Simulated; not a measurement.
# SiC (F-43m): Fe_Si, q = −1, part 2 of 2

Wanted: the geometry of Fe_Si at charge −1 in SiC (F-43m), and the states that it brings. We take a cell of 54 host atoms with 1 Si taken out and 1 Fe put in.

Plane-wave PAW DFT, r2SCAN; relaxation and single points of a defect supercell at fixed charge in a uniform background.

So far: Set-up; Relaxation, r2SCAN.

### Step 3. Single point on the relaxed structure

Level of this step: plane-wave PAW DFT, r2SCAN; single point of a charged defect supercell on the structure relaxed with r2SCAN; PAW set soft_1.

This run also reports how far each state near the gap is spread, and the spin density at the nuclei.

Contents of qm1_M1.point/input.yaml:

```yaml
crystal:
  checkpoint: "../qm1_M1.relax.run"
  host: checkpoint
total_charge: -1
basis:
  ecutwfc: 500
  xc_grid: 2
hamiltonian:
  xc: r2scan
  pseudopotentials: { kind: paw, paw: { folder: soft_1 } }
kpoints:
  mp_grid: { grid: [2, 2, 2], shift: [0.5, 0.5, 0.5] }
magnetization:
  spin_polarized: true
  initial_magnetization: 1
  spin_locking: { lock_magnetization: hard }
scf:
  occupations: { method: fixed }
  max_iter: 80
output:
  forces: true
  eigenvalues: true
  charged_corrections:
    epsilon: 7.06
    static_epsilon: 10.43
    defect_position: [0.333333, 0.666667, 0.666667]
  eigenstates: { localisation: true }
  populations: true
  efg: {}
checkpoint:
  read: "../qm1_M1.relax.run"
  write: "../qm1_M1.point.run"
  compress: false
  write_wavefunctions: false
  write_every: 100000
```

Run with:

```
$ dft run input.yaml --threads 4 --pin off --max-ram 7536MiB --backend cpu --events-out ev --progress --plain --runs-dir out
```

Numbers of over 12 decimals in the logs are rounded to 6 here.

The program printed:

```text
[...]
crystal.checkpoint: the structure is that of <dir>, a `relax` run, at its step 8: its result, under r2scan at a charge of -1 e; 54 atoms read, 0 with a starting moment; crystal.structure_sha256 for this input is
[...]
Crystal: 54 atoms, lattice volume = 558.142 Å³
Basis set: ecut = 500 eV, 14163 PW (Γ), exchange–correlation on 144×144×144 points (8 copies of the dense FFT grid, shifted against one another)
Bands: 169, of which v1, the nominal top of the filled ones, is band 115 counted from 1 (114 counted from 0)
Symmetry: 1 space group operations
[...]
k-points: 4 of 8 (time reversal used)
[...]
Stability of the state it starts from, as read at its close in the collinear treatment: not read, because the mixer in use, unlike msr1, does not test its closes by its own steps (another_mixer); its run was given moments
Starting moments: Σ|m| = 1 μB on 54 of 54 sites; this step starts from the density that it was given
[...]
SCF iter   2: F=-27897.801138 eV  HF=-27897.801138 eV  |F-HF|=4.85e-8  |Δ(HF+E_count)|=   2.28e-8  Δρ=8.51e-7 (↑6.55e-7 ↓8.51e-7)  dr2=2.90e-9  dr2_τ=6.53e-11  dr2_m=1.51e-9  M=1.000 μB ∫|m|=1.481 μB  ethr=1.06e-12  ⟨swp⟩=1.0  Hψ=3280  notcnv=0
SCF 1 converged in 2 iterations: F = -27897.801138 eV  dr2 = 2.90e-9
[...]
this state was not tested for a lower state beside it, because the mixer in use, unlike msr1, does not test its closes by its own steps (another_mixer; see scf.mixing.algorithm and scf.lower_state_search)
SCF converged after 2 iterations
Magnetization: 1.0000 μB (115.0000 up, 114.0000 down)
Absolute magnetization: 1.5683 μB (∫|ρ↑−ρ↓|, with the PAW one-centre terms)
[...]
Per-site moments (μB) at R_I (Å): [(0.000571603, 0.776922), (9.144238916663057e-5, 0.779170), (0.000522658, 0.777518), [... 51 left out ...]
Free energy (F): -27897.801138 eV
[...]
Internal energy: -27897.801138 eV  (E = F + TS)
E sigma→0 (E₀):  -27897.801138 eV
Fermi energy:    11.298343 (↑ 11.298343, ↓ 10.565689) eV
[...]
--- Forces (eV/Å), atoms counted from 1 ---
  atom   1  Si    -0.00021614     0.00135849    -0.00269509
  atom   2  C     -0.00026099     0.00015297    -0.00071647
  [... 2 atoms left out ...]
  atom   5  Si    -0.00197116    -0.00022007    -0.00275979
  [... 7 atoms left out ...]
  atom  13  Si     0.00011906    -0.00065260    -0.00066625
  [... 3 atoms left out ...]
  atom  17  Si     0.00024451    -0.00025583     0.00045499
  atom  18  C      0.00210937    -0.00116051    -0.00091067
  [... 2 atoms left out ...]
  atom  21  Si    -0.00288058    -0.00153591    -0.00078031
  [... 8 atoms left out ...]
  atom  30  C     -0.00313740     0.00378724    -0.00235506
  [... 2 atoms left out ...]
  atom  33  Si     0.00066957    -0.00076280     0.00044382
  atom  34  C     -0.00089761    -0.00033954     0.00158798
  atom  35  Fe     0.00299803    -0.00318263     0.00266624
  atom  36  C     -0.00077326    -0.00084368    -0.00018561
  [... 18 atoms left out ...]
  max |Σ_I F_I| component: 3.19e-3 eV/Å
--- PAW observables at the nuclei: V_zz in 10²¹ V/m², potentials from the cell's mean, atoms counted from 1 ---
  [... 8 lines on atoms farther from the defect left out ...]
  atom   5  Si V_zz =    -1.091784   η = 0.0384   by run symmetry: allowed
            electrostatic potential = -1361.711696 V   contact ρ = 12850.978205 e/Å³   contact ρ_s (e/Å³): all electrons +0.129589, valence +0.129025
  [... 14 lines on atoms farther from the defect left out ...]
  atom  13  Si V_zz =    -0.841767   η = 0.1077   by run symmetry: allowed
[...]
atom  17  Si V_zz =    -0.825589   η = 0.2205   by run symmetry: allowed
[...]
atom  18  C  V_zz =    -0.254230   η = 0.4482   by run symmetry: allowed
[...]
atom  21  Si V_zz =    -1.091658   η = 0.0386   by run symmetry: allowed
[...]
atom  30  C  V_zz =    -0.927130   η = 0.0367   by run symmetry: allowed
[...]
atom  33  Si V_zz =    -0.824426   η = 0.2244   by run symmetry: allowed
[...]
atom  34  C  V_zz =    -0.255964   η = 0.4693   by run symmetry: allowed
[...]
atom  35  Fe V_zz =    -7.339172   η = 0.2037   by run symmetry: allowed
[...]
atom  36  C  V_zz =    -0.534255   η = 0.0392   by run symmetry: allowed
[...]
--- Charged-cell corrections in eV (Makov–Payne, q = -1.000 e, ε = 7.060 of the electrons, 10.430 with the ions) ---
[...]
E_corr1          = +0.357746  (monopole, q²α_M/2εL)
  F Makov-Payne    = n/a  (the rows are of the electrons' constant alone; dft place-levels tells what screens the charge)
[...]
--- Band table (eV; the first three rows and the last of 8) ---
[...]
[... further k-points left out ...]
--- Löwdin populations: 54 sites ---
  site symbol       q [e]    m [muB]
     0     Si      2.9597     0.0023
     1      C      4.9782     0.0004
  [... 2 atoms left out ...]
     4     Si      2.9759     0.0139
  [... 7 atoms left out ...]
    12     Si      2.9803     0.0136
  [... 3 atoms left out ...]
    16     Si      2.9788     0.0118
    17      C      4.9353    -0.0181
  [... 2 atoms left out ...]
    20     Si      2.9759     0.0139
  [... 8 atoms left out ...]
    29      C      5.0193     0.0229
  [... 2 atoms left out ...]
    32     Si      2.9788     0.0117
    33      C      4.9350    -0.0180
    34     Fe     15.1286     0.6909
    35      C      4.9637     0.0111
  [... 18 atoms left out ...]
  spilling = 0.009993 (of n_electrons = 229.000000)
```

The job ended after 67 s (4 threads of Arm Neoverse V1, shared host; peak memory 2.8 GiB; 4.3 min of CPU time).

States next to the filling edge at the first k-point, on the run's own zero (eigenstates.tsv). The participation number counts the atoms that a state is spread over, of 54; bands count from 0.

```tsv
spin	band	energy (eV)	occupation	participation	largest share on	share
down	108	8.758	1.00	40.2	C32	0.05
down	109	8.825	1.00	28.4	C30	0.09
down	110	9.235	1.00	36.9	C38	0.04
down	111	9.249	1.00	38.5	C44	0.04
down	112	10.359	1.00	1.9	Fe35	0.72
down	113	10.432	1.00	1.9	Fe35	0.72
down	114	11.895	0.00	6.5	Fe35	0.37
down	115	12.045	0.00	8.2	Fe35	0.32
down	116	12.263	0.00	30.8	Fe35	0.13
down	117	12.554	0.00	36.7	Fe35	0.10
down	118	12.578	0.00	29.7	Fe35	0.13
up	109	8.758	1.00	39.9	C32	0.05
up	110	9.203	1.00	35.5	C38	0.04
up	111	9.219	1.00	36.6	C38	0.04
up	112	10.071	1.00	2.0	Fe35	0.70
up	113	10.134	1.00	2.2	Fe35	0.67
up	114	11.298	1.00	5.4	Fe35	0.39
up	115	11.766	0.00	5.5	Fe35	0.40
up	116	11.835	0.00	6.7	Fe35	0.35
up	117	12.445	0.00	47.9	Si15	0.03
up	118	12.497	0.00	43.2	Fe35	0.07
up	119	12.505	0.00	42.0	Fe35	0.07
```

Under r2SCAN at the first k-point of a 2×2×2 shifted mesh, the highest filled state is spin up, spread over 5 of 54 atoms, and the lowest empty one, 0.47 eV above it, is spin up, spread over 6 of 54 atoms.

Valence electrons by atom (Löwdin), nearest atoms first, with the excess over far atoms of the same element, which can also hold differences between inequivalent host sites (the log counts sites from 0):

```tsv
atom	distance from the centre (Å)	electrons	excess
Fe35	0.02	15.129	-
C18	1.92	4.935	-0.044
C34	1.92	4.935	-0.044
C36	1.94	4.964	-0.015
C30	1.96	5.019	0.040
Si17	3.06	2.979	0.017
Si5	3.06	2.976	0.015
Si21	3.06	2.976	0.015
```

The largest moments in the atoms' spheres: Fe35 0.59, C24 0.01, C30 -0.01, C18 -0.01, C34 -0.01, C20 0.00 μB.

Isotropic hyperfine couplings from the contact spin densities (Fermi contact term with core polarisation, no dipolar part), the largest:

```tsv
atom	isotope	distance from the centre (Å)	contact spin density (e/Å³)	A (MHz)
C24	13C	4.74	0.192	31.9
C20	13C	4.74	0.142	23.7
C42	13C	4.74	0.142	23.7
Si17	29Si	3.06	0.156	-20.5
Si33	29Si	3.06	0.149	-19.7
Si51	29Si	3.07	0.146	-19.2
Si13	29Si	3.07	0.138	-18.2
Si21	29Si	3.06	0.131	-17.2
Si5	29Si	3.06	0.130	-17.1
Si29	29Si	3.08	-0.128	16.8
```

From the caveats of place-levels on the r2SCAN run of this state at a 2×2×2 shifted mesh, each cut to its opening words:

- charge −1 (1 μB): a band-filling correction moves a carrier to the host's band edge, which changes its energy by -0.097 eV
- charge −1 (1 μB): its alignment with the host at atomic sites is doubtful: the mean over the far sites moves by +0.0787 eV from their farther parts to their nearer, more than [...]
- charge −1 (1 μB): flagged: stability check not made

### Step 4. Summary of results

```yaml
charge: −1
total_moment: 1.00 μB, locked in the input
energy_gained_in_the_first_finished_relaxation_of_this_state_as_set_up: 1.91 eV, from the randomly displaced start
largest_displacement_from_the_ideal_sites: 0.07 Å
neighbours_of_fe35: C 1.93, C 1.93, C 1.93, C 1.94, Si 3.06, Si 3.06, Si 3.06, Si 3.06, Si 3.07, Si 3.07, Si 3.07, Si 3.08, Si 3.08, Si 3.08 Å
move_of_fe35_off_its_site: 0.02 Å
highest_filled_state_at_the_first_k_point: spin up, spread over 5 of 54 atoms
lowest_empty_state_at_the_first_k_point: 0.47 eV above it, spin up, spread over 6 of 54 atoms
largest_moment_in_an_atom_s_sphere: 0.59 μB on Fe35
```

**Reading.** At charge −1 the cell relaxes by 1.91 eV from its start (a figure that depends in part on that start) in its first finished relaxation; after the last one (r2SCAN) atoms stand up to 0.07 Å from the ideal sites; at the first k-point the highest filled state is spread over 5 of 54 atoms and the lowest empty one lies 0.47 eV above it. place-levels (r2SCAN) holds charge −1 at 1 μB, and puts (0/−1) at 1.87 eV (with band filling) above the valence top, with a gap of 1.71 eV. The energy fell by 1.915 eV from the randomly displaced start; against the sites as typed, C30 ends farthest off, by 0.07 Å, once the mean shift is taken out. Against a neutral run at the same places, place-levels reads the difference in charge as narrow (1.11 Å where it is widest against the cell, wide from 1.31 Å); the carrier so read can be that of either run. Under r2SCAN at a 2×2×2 shifted mesh, the place-levels run that reads this state adds a band-filling term of -0.10 eV, which it does where it finds carriers beyond a band edge of the host. Keep in mind: r2SCAN makes the gap too small and tends to spread out bound carriers.

[Logs are printed without paths, hosts, clocks, repeated set-up lines and the standing remarks that a program may print on its own settings, such as how far it seeks lower states.]

[Hosts, paths, dates, database ids (printed as entryN), source tags and the programs' standing remarks are cut or masked in the printed files.]

[A defect's name tells the site on which it was built; relaxed atoms can leave that site.]

[For some hosts the program warned that the k-mesh of the response run may be too coarse for force constants and the static dielectric constant; such warnings are not shown here.]
